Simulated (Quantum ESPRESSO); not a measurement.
# MoP (P-6m2): functionals and potentials for phonons

Wanted: the same phonon run on MoP (P-6m2) at several levels.

Program: Quantum ESPRESSO 7.5. Level of theory: DFT LDA, scalar-relativistic, plane waves, PseudoDojo norm-conserving pseudopotentials. Results are calculated unless marked as measured.

This is a report of a sequence of runs, with most program output left out.

## (1) Starting point

The structure is hexagonal, space group P-6m2 (No. 187). The conventional cell has a = 3.223 Å, b = 3.223 Å, c = 3.191 Å, α = 90.00°, β = 90.00°, γ = 120.00°. Nearest to Mo lie 6 P at 2.45 Å. Nearest to P lie 6 Mo at 2.45 Å. Farther neighbours are not listed.

## (2) A first look

A cheap run with smearing and empty bands tells whether the crystal has a gap, which decides between fixed occupations and smearing later on.

Contents of probe.in:

```
&CONTROL
  calculation = 'scf'
  prefix      = 'x'
  outdir      = './tmp'
  pseudo_dir  = './pseudo'
  tprnfor     = .true.
  tstress     = .true.
  verbosity   = 'high'
/
&SYSTEM
  ibrav       = 4
  celldm(1)   = 6.0905873
  celldm(3)   = 0.99007136
  nat         = 2
  ntyp        = 2
  ecutwfc     = 80.0
  occupations = 'smearing'
  smearing    = 'gaussian'
  degauss     = 0.01
/
&ELECTRONS
  conv_thr         = 1.0d-07
  mixing_beta      = 0.7
  electron_maxstep = 100
/
ATOMIC_SPECIES
 Mo     95.9500  Mo.upf
 P      30.9738  P.upf
ATOMIC_POSITIONS crystal
 Mo     0.000000000   0.000000000   0.000000000
 P      0.333333333   0.666666667   0.500000000
K_POINTS automatic
 6 6 6 0 0 0
```

Run with:

```bash
$ OMP_NUM_THREADS=1 mpirun -n 4 pw.x -nk 4 -in probe.in > probe.out
```

The job ended after 5.3 s (4 MPI ranks of Intel Xeon at 2.70GHz, shared host; 20 s of CPU time).

Numbers from this step:

* volume per atom: 14.35 Å³
* pressure: -7.048 GPa
* gap on the k-mesh: 0 eV

No gap opens on this mesh, so smearing is kept; the start stands at -7.0 GPa.

## (3) Relaxation

The relaxation runs at a cutoff a fifth above that of the response, since stress converges more slowly with the basis than frequencies do. Forces and stress are brought to rest with tight thresholds.

Contents of relax.in:

```
&CONTROL
  calculation   = 'vc-relax'
  prefix        = 'x'
  outdir        = './tmp'
  pseudo_dir    = './pseudo'
  tprnfor       = .true.
  tstress       = .true.
  forc_conv_thr = 2.0d-05
  etot_conv_thr = 1.0d-07
  nstep         = 40
/
&SYSTEM
  ibrav       = 4
  celldm(1)   = 6.0905873
  celldm(3)   = 0.99007136
  nat         = 2
  ntyp        = 2
  ecutwfc     = 96
  occupations = 'smearing'
  smearing    = 'mv'
  degauss     = 0.02
/
&ELECTRONS
  conv_thr         = 1.0d-11
  mixing_beta      = 0.7
  electron_maxstep = 100
/
&IONS
/
&CELL
  press_conv_thr = 0.2
/
ATOMIC_SPECIES
 Mo     95.9500  Mo.upf
 P      30.9738  P.upf
ATOMIC_POSITIONS crystal
 Mo     0.000000000   0.000000000   0.000000000
 P      0.333333333   0.666666667   0.500000000
K_POINTS automatic
 15 15 12 0 0 0
```

Run with:

```bash
$ OMP_NUM_THREADS=1 mpirun -n 4 pw.x -nk 4 -in relax.in > relax.out
```

It took 4.1 min on 4 MPI ranks.

The steps of the relaxation:

```csv
step,energy less that of the first step (eV),largest force (eV/Å),pressure (GPa),volume (Å³)
1,0.0000,0.0000,-7.25,28.71
2,-0.0192,0.0000,1.74,27.66
3,-0.0204,0.0000,-0.11,27.85
4,-0.0204,0.0000,-0.03,27.84
5,-0.0204,0.0000,0.01,27.83
6,-0.0204,0.0000,0.00,27.83
7,-0.0203,0.0000,0.00,27.83
```

```
conventional cell, symmetrised  before  after  change
                         a (Å)   3.223  3.191  -1.0 %
                         b (Å)   3.223  3.191  -1.0 %
                         c (Å)   3.191  3.157  -1.1 %
              volume (Å³/atom)   14.35  13.92  -3.0 %
```

Final coordinates:

```xyz
2
Lattice="3.1910 0.0000 0.0000 -1.5955 2.7635 0.0000 0.0000 0.0000 3.1566" Properties=species:S:1:pos:R:3 pbc="T T T"
Mo    0.0000    0.0000    0.0000
P     0.0000    1.8423    1.5783
```

The last row of the table of steps is pw.x's closing run on a basis chosen anew for the final cell, so its energy can jump.

Numbers from this step:

| Property | Result |
| --- | --- |
| volume per atom | 13.92 Å³ |
| pressure | -0.002333 GPa |

The volume changes by -3.0 % from the cell with which this run began.

## (4) Self-consistent run for the response

Perturbation theory inherits every error of the wavefunctions, so the threshold is set near the limit of the arithmetic. Smearing stays on, as the first look found no gap above 0.3 eV.

Contents of scf.in:

```
&CONTROL
  calculation = 'scf'
  prefix      = 'x'
  outdir      = './tmp'
  pseudo_dir  = './pseudo'
  tprnfor     = .true.
  tstress     = .true.
/
&SYSTEM
  ibrav       = 4
  celldm(1)   = 6.03004125
  celldm(3)   = 0.98922129
  nat         = 2
  ntyp        = 2
  ecutwfc     = 80.0
  occupations = 'smearing'
  smearing    = 'mv'
  degauss     = 0.02
/
&ELECTRONS
  conv_thr         = 1.0d-12
  mixing_beta      = 0.7
  electron_maxstep = 100
/
ATOMIC_SPECIES
 Mo     95.9500  Mo.upf
 P      30.9738  P.upf
ATOMIC_POSITIONS crystal
 Mo     0.000000000   0.000000000   0.000000000
 P      0.333333333   0.666666667   0.500000000
K_POINTS automatic
 15 15 12 0 0 0
```

Run with:

```bash
$ OMP_NUM_THREADS=1 mpirun -n 4 pw.x -nk 4 -in scf.in > scf.out
```

It took 24 s on 4 MPI ranks; 94 s of CPU time.

Numbers from this step:

- pressure: -0.01 GPa

The cell stands at -0.01 GPa, close enough for phonons.

## (5) Linear response at Γ

At q = 0 one unit cell holds all displacements; symmetry groups them into irreducible representations that are solved one by one. With smeared occupations no response to a homogeneous field can be asked.

Contents of ph.in:

```
phonons
&INPUTPH
  prefix       = 'x'
  outdir       = './tmp'
  fildyn       = 'g.dyn'
  tr2_ph       = 1.0d-18
  alpha_mix(1) = 0.4
  nmix_ph      = 8
/
0.000000000000 0.000000000000 0.000000000000
```

Run with:

```bash
$ OMP_NUM_THREADS=1 mpirun -n 4 ph.x -nk 4 -in ph.in > ph.out
```

Elapsed: 5.3 min, on 4 MPI ranks; 21 min of CPU time.

Read from the output:

```yaml
largest_acoustic_frequency_at_the_zone_centre_before_the_sum_rule: 0.86 cm⁻¹
highest_optical_zone_centre_mode_no_lo_to_term: 413.9 cm⁻¹
lowest_optical_zone_centre_mode: 413.5 cm⁻¹
```

The acoustic modes at Γ come out as far as 0.9 cm⁻¹ from zero, where they should vanish, a small numerical error.

## (6) Zone-centre analysis

A rigid shift of the crystal must cost nothing, but grids and finite bases break this; the acoustic sum rule is imposed before the matrix is diagonalised again.

Contents of dynmat.in:

```
&INPUT
  fildyn = 'g.dyn'
  asr    = 'crystal'
  fileig = 'dynmat.eig'
/
```

Run with:

```bash
$ dynmat.x -in dynmat.in > dynmat.out
```

It took 0.69 s on 1 thread.

Unit eigenvectors of the mass-weighted matrix after the sum rule; no LO-TO term. The modes at Γ (shares of kinetic energy by element, %):

```
mode  frequency (cm⁻¹)  Mo %  P %
   1               0.0    76   24
   2               0.0    76   24
   3               0.0    76   24
   4             413.5    24   76
   5             413.5    24   76
   6             413.9    24   76
```

Displacements in mode 5 (413.5 cm⁻¹), the largest set to 1:
```
Mo1  0.00 -0.32  0.00
P2   0.00  1.00  0.00
```

Displacements in mode 6 (413.9 cm⁻¹), the largest set to 1:
```
Mo1  0.00  0.00 -0.32
P2   0.00  0.00  1.00
```

The rule moves no optical mode by more than 0.1 cm⁻¹.

## (7) Relaxing the cell and atoms, PBE, PseudoDojo NC

Each level has its own equilibrium cell, and frequencies belong to that cell.

The potential files change with the level, under the same file names as before.

This step: DFT PBE, scalar-relativistic, plane waves, PseudoDojo norm-conserving pseudopotentials (Quantum ESPRESSO 7.5).

Changes to relax.in since step 3:

```diff
@@ -13,4 +13,4 @@
   ibrav       = 4
-  celldm(1)   = 6.0905873
-  celldm(3)   = 0.99007136
+  celldm(1)   = 6.03004125
+  celldm(3)   = 0.98922129
   nat         = 2
```

Run with:

```bash
$ OMP_NUM_THREADS=1 mpirun -n 4 pw.x -nk 4 -in relax.in > relax.out
```

Run time: 3.2 min. Hardware: 4 MPI ranks; 13 min of CPU time.

The steps of the relaxation:

```csv
step,energy less that of the first step (eV),largest force (eV/Å),pressure (GPa),volume (Å³)
1,0.0000,0.0000,10.64,27.83
2,-0.0366,0.0000,-2.36,29.37
3,-0.0394,0.0000,-0.15,29.09
4,-0.0396,0.0000,0.09,29.07
5,-0.0396,0.0000,0.06,29.08
6,-0.0396,0.0000,0.01,29.09
7,-0.0396,0.0000,0.00,29.09
8,-0.0397,0.0000,0.00,29.09
```

| conventional cell, symmetrised | before | after | change |
| --- | --- | --- | --- |
| a (Å) | 3.191 | 3.242 | +1.6 % |
| b (Å) | 3.191 | 3.242 | +1.6 % |
| c (Å) | 3.157 | 3.196 | +1.2 % |
| volume (Å³/atom) | 13.92 | 14.54 | +4.5 % |

The relaxed structure:

```
Mo P
1.0
     3.24174    0.00000    0.00000
    -1.62087    2.80743    0.00000
     0.00000    0.00000    3.19600
Mo P
1 1
Direct
  0.00000 0.00000 0.00000
  0.33333 0.66667 0.50000
```

This step gave:

```yaml
volume_per_atom: 14.54 Å³
pressure: -0.002333 GPa
```

The volume changes by +4.5 % from the cell with which this run began.

## (8) Ground state, PBE, PseudoDojo NC

Changes to scf.in since step 4:

```diff
@@ -10,4 +10,4 @@
   ibrav       = 4
-  celldm(1)   = 6.03004125
-  celldm(3)   = 0.98922129
+  celldm(1)   = 6.12600083
+  celldm(3)   = 0.98589178
   nat         = 2
```

Run with:

```bash
$ OMP_NUM_THREADS=1 mpirun -n 4 pw.x -nk 4 -in scf.in > scf.out
```

Run time: 25 s. Hardware: 4 MPI ranks; 97 s of CPU time.

Numbers from this step:

* pressure: -0.008 GPa

## (9) Zone-centre response, PBE, PseudoDojo NC

It starts from a fresh copy of the ground state of step 8.

ph.in is that of step 5.

Run with:

```bash
$ OMP_NUM_THREADS=1 mpirun -n 4 ph.x -nk 4 -in ph.in > ph.out
```

The job ended after 6.2 min (4 MPI ranks; 25 min of CPU time).

This step gave:

```yaml
largest_acoustic_frequency_at_the_zone_centre_before_the_sum_rule: 1.14 cm⁻¹
highest_optical_zone_centre_mode_no_lo_to_term: 395.6 cm⁻¹
lowest_optical_zone_centre_mode: 391.1 cm⁻¹
```

The acoustic modes at Γ come out as far as 1.1 cm⁻¹ from zero, where they should vanish, a small numerical error.

## (10) Modes with the sum rule, PBE, PseudoDojo NC

dynmat.in is that of step 6.

Run with:

```bash
$ dynmat.x -in dynmat.in > dynmat.out
```

Run time: 0.73 s. Hardware: 1 thread.

Unit eigenvectors of the mass-weighted matrix after the sum rule; no LO-TO term. The modes at Γ (shares of kinetic energy by element, %):

```
mode  frequency (cm⁻¹)  symmetry  Mo %  P %
   1               0.0  acoustic    76   24
   2               0.0  acoustic    76   24
   3               0.0  acoustic    76   24
   4             391.1      A''2    24   76
   5             395.6        E'    24   76
   6             395.6        E'    24   76
```

With PBE and PseudoDojo NC the highest optical mode lies at 396 cm⁻¹, -4.4 % from the first level, in a cell 4.5 % larger.

## (11) A frozen mode, PBE, PseudoDojo NC

The atoms are moved along one mode, by 0.015 Å at most in any Cartesian component, and the restoring forces give its frequency without the response code: a check of the response kernel of this functional.

Contents of frozen.in:

```
&CONTROL
  calculation = 'scf'
  prefix      = 'x'
  outdir      = './tmp'
  pseudo_dir  = './pseudo'
  tprnfor     = .true.
/
&SYSTEM
  ibrav       = 4
  celldm(1)   = 6.12600083
  celldm(3)   = 0.98589178
  nat         = 2
  ntyp        = 2
  ecutwfc     = 80.0
  occupations = 'smearing'
  smearing    = 'mv'
  degauss     = 0.02
/
&ELECTRONS
  conv_thr         = 1.0d-11
  mixing_beta      = 0.7
  electron_maxstep = 100
/
ATOMIC_SPECIES
 Mo     95.9500  Mo.upf
 P      30.9738  P.upf
ATOMIC_POSITIONS crystal
 Mo    -0.000862352  -0.001724704   0.000000000
 P      0.336004817   0.672009633   0.500000000
K_POINTS automatic
 15 15 12 0 0 0
```

Run with:

```bash
$ OMP_NUM_THREADS=1 mpirun -n 4 pw.x -nk 4 -in frozen.in > frozen.out
```

Wall time 78 s (4 MPI ranks); 5.2 min of CPU time.

Read from the output:

* frequency from the forces: 392.9 cm⁻¹
* frequency from linear response: 395.6 cm⁻¹

The forces give 392.9 cm⁻¹ against 395.6 cm⁻¹ from linear response after the sum rule.

## (12) A frozen mode, PBE, PseudoDojo NC

Changes to frozen.in since step 11:

```diff
@@ -27,4 +27,4 @@
 ATOMIC_POSITIONS crystal
- Mo    -0.000862352  -0.001724704   0.000000000
- P      0.336004817   0.672009633   0.500000000
+ Mo     0.000000000   0.000000000  -0.001515012
+ P      0.333333333   0.666666667   0.504693360
 K_POINTS automatic
```

The job ended after 46 s (4 MPI ranks; 3 min of CPU time).

This step gave:

* frequency from the forces: 391 cm⁻¹
* frequency from linear response: 391.1 cm⁻¹

The forces give 391.0 cm⁻¹ against 391.1 cm⁻¹ from linear response after the sum rule.

## (13) Relaxation, PBEsol, PseudoDojo NC

The potential files change with the level, under the same file names as before.

This step: DFT PBEsol, scalar-relativistic, plane waves, PseudoDojo norm-conserving pseudopotentials (Quantum ESPRESSO 7.5).

relax.in is that of step 7.

Run with:

```bash
$ OMP_NUM_THREADS=1 mpirun -n 4 pw.x -nk 4 -in relax.in > relax.out
```

The job ended after 3.3 min (4 MPI ranks; 13 min of CPU time).

Relaxation path:

```
step  energy less that of the first step (eV)  largest force (eV/Å)  pressure (GPa)  volume (Å³)
   1                                   0.0000                0.0000            3.88        27.83
   2                                  -0.0047                0.0000           -1.08        28.39
   3                                  -0.0052                0.0000           -0.02        28.27
   4                                  -0.0052                0.0000            0.01        28.27
   5                                  -0.0052                0.0000            0.01        28.27
   6                                  -0.0052                0.0000            0.01        28.27
```

```
conventional cell, symmetrised  before  after  change
                         a (Å)   3.191  3.207  +0.5 %
                         b (Å)   3.191  3.207  +0.5 %
                         c (Å)   3.157  3.174  +0.5 %
              volume (Å³/atom)   13.92  14.13  +1.6 %
```

Final coordinates:

```
Mo P
1.0
     3.20685    0.00000    0.00000
    -1.60342    2.77721    0.00000
     0.00000    0.00000    3.17390
Mo P
1 1
Direct
  0.00000 0.00000 0.00000
  0.33333 0.66667 0.50000
```

This step gave:

```yaml
volume_per_atom: 14.13 Å³
pressure: 0.006000 GPa
```

The volume changes by +1.6 % from the cell with which this run began.

## (14) Ground state, PBEsol, PseudoDojo NC

Changes to scf.in since step 8:

```diff
@@ -10,4 +10,4 @@
   ibrav       = 4
-  celldm(1)   = 6.12600083
-  celldm(3)   = 0.98589178
+  celldm(1)   = 6.06006171
+  celldm(3)   = 0.98972722
   nat         = 2
```

Run with:

```bash
$ OMP_NUM_THREADS=1 mpirun -n 4 pw.x -nk 4 -in scf.in > scf.out
```

It took 37 s on 4 MPI ranks; 2.4 min of CPU time.

Read from the output:

- pressure: -6.67e-4 GPa

## (15) Zone-centre response, PBEsol, PseudoDojo NC

It starts from a fresh copy of the ground state of step 14.

ph.in is that of step 9.

Run with:

```bash
$ OMP_NUM_THREADS=1 mpirun -n 4 ph.x -nk 4 -in ph.in > ph.out
```

Elapsed: 7.5 min, on 4 MPI ranks; 30 min of CPU time.

Read from the output:

```
largest acoustic frequency at the zone centre before the sum rule : -8.17 cm⁻¹
highest optical zone-centre mode (no LO-TO term)                  : 409.4 cm⁻¹
lowest optical zone-centre mode                                   : 408.8 cm⁻¹
```

The acoustic modes at Γ come out as far as 8.2 cm⁻¹ from zero, where they should vanish, a small numerical error.

## (16) Modes with the sum rule, PBEsol, PseudoDojo NC

dynmat.in is that of step 10.

Run with:

```bash
$ dynmat.x -in dynmat.in > dynmat.out
```

The job ended after 0.71 s (1 thread).

This step gave:

```
lowest optical zone-centre mode : 408.7 cm⁻¹
```

Unit eigenvectors of the mass-weighted matrix after the sum rule; no LO-TO term. Modes at Γ, with each element's share of the kinetic energy:

| mode | frequency (cm⁻¹) | Mo % | P % |
| --- | --- | --- | --- |
| 1 | 0.0 | 76 | 24 |
| 2 | 0.0 | 76 | 24 |
| 3 | 0.0 | 76 | 24 |
| 4 | 408.7 | 24 | 76 |
| 5 | 408.7 | 24 | 76 |
| 6 | 409.4 | 24 | 76 |

With PBEsol and PseudoDojo NC the highest optical mode lies at 409 cm⁻¹, -1.1 % from the first level, in a cell 1.6 % larger.

## (17) A frozen mode, PBEsol, PseudoDojo NC

Changes to frozen.in since step 12:

```diff
@@ -9,4 +9,4 @@
   ibrav       = 4
-  celldm(1)   = 6.12600083
-  celldm(3)   = 0.98589178
+  celldm(1)   = 6.06006171
+  celldm(3)   = 0.98972722
   nat         = 2
@@ -27,4 +27,4 @@
 ATOMIC_POSITIONS crystal
- Mo     0.000000000   0.000000000  -0.001515012
- P      0.333333333   0.666666667   0.504693360
+ Mo     0.000000000   0.000000000  -0.001525561
+ P      0.333333333   0.666666667   0.504726042
 K_POINTS automatic
```

Run with:

```bash
$ OMP_NUM_THREADS=1 mpirun -n 4 pw.x -nk 4 -in frozen.in > frozen.out
```

The job ended after 38 s (4 MPI ranks).

Read from the output:

```yaml
frequency_from_the_forces: 409.4 cm⁻¹
frequency_from_linear_response: 409.4 cm⁻¹
```

The forces give 409.4 cm⁻¹ against 409.4 cm⁻¹ from linear response after the sum rule.

## (18) All levels side by side

Crystal sum rule. Levels:

```csv
functional,potentials,ecutwfc (Ry),k mesh,volume (Å³/atom),pressure (GPa),gap (eV),optical mode 1 (cm⁻¹),optical mode 2 (cm⁻¹),optical mode 3 (cm⁻¹),mean ε∞,CPU time (s)
LDA,PseudoDojo norm-conserving,80,15x15x12,13.92,-0.01,0,413.5,413.5,413.9,–,1370
PBE,PseudoDojo norm-conserving,80,15x15x12,14.54,-0.01,0,391.1,395.6,395.6,–,1577
PBEsol,PseudoDojo norm-conserving,80,15x15x12,14.13,0,0,408.7,408.7,409.4,–,1940
```

## (19) Outcome

```yaml
space_group_after_relaxation: P-6m2
volume_per_atom: 13.9 Å³
highest_optical_zone_centre_mode_no_lo_to_term: 413.9 cm⁻¹
lowest_optical_zone_centre_mode: 413.5 cm⁻¹
imaginary_optical_modes_at_the_zone_centre_first_level_no_q_mesh_in_this_session: none
highest_listed_optical_mode_lda_with_pseudodojo_nc: 413.9 cm⁻¹
highest_listed_optical_mode_pbe_with_pseudodojo_nc: 395.6 cm⁻¹
highest_listed_optical_mode_pbesol_with_pseudodojo_nc: 409.4 cm⁻¹
```

**Reading.** Counted from their means, the levels span 4.4 % in volume and 4.5 % in the highest listed mode. Levels with a larger cell give a softer mode. At the LDA level the optical modes of MoP (P-6m2) at the zone centre lie at 414 cm⁻¹. These are harmonic frequencies at zero temperature: anharmonic shifts and linewidths and thermal expansion are left out. In a metal the frequencies hang on the k mesh and the smearing, most of all near Kohn anomalies. The runs are without spin polarisation, although the cell has an odd electron count or an open d or f shell, so a magnetic state was not tested.

[Host names and launcher messages were left out of these logs when they were recorded.]

[Logs are printed without paths, hosts, clocks, repeated set-up lines and the standing remarks that a program may print on its own settings, such as how far it seeks lower states.]

[Hosts, paths, dates, database ids (printed as entryN), source tags and the programs' standing remarks are cut or masked in the printed files.]
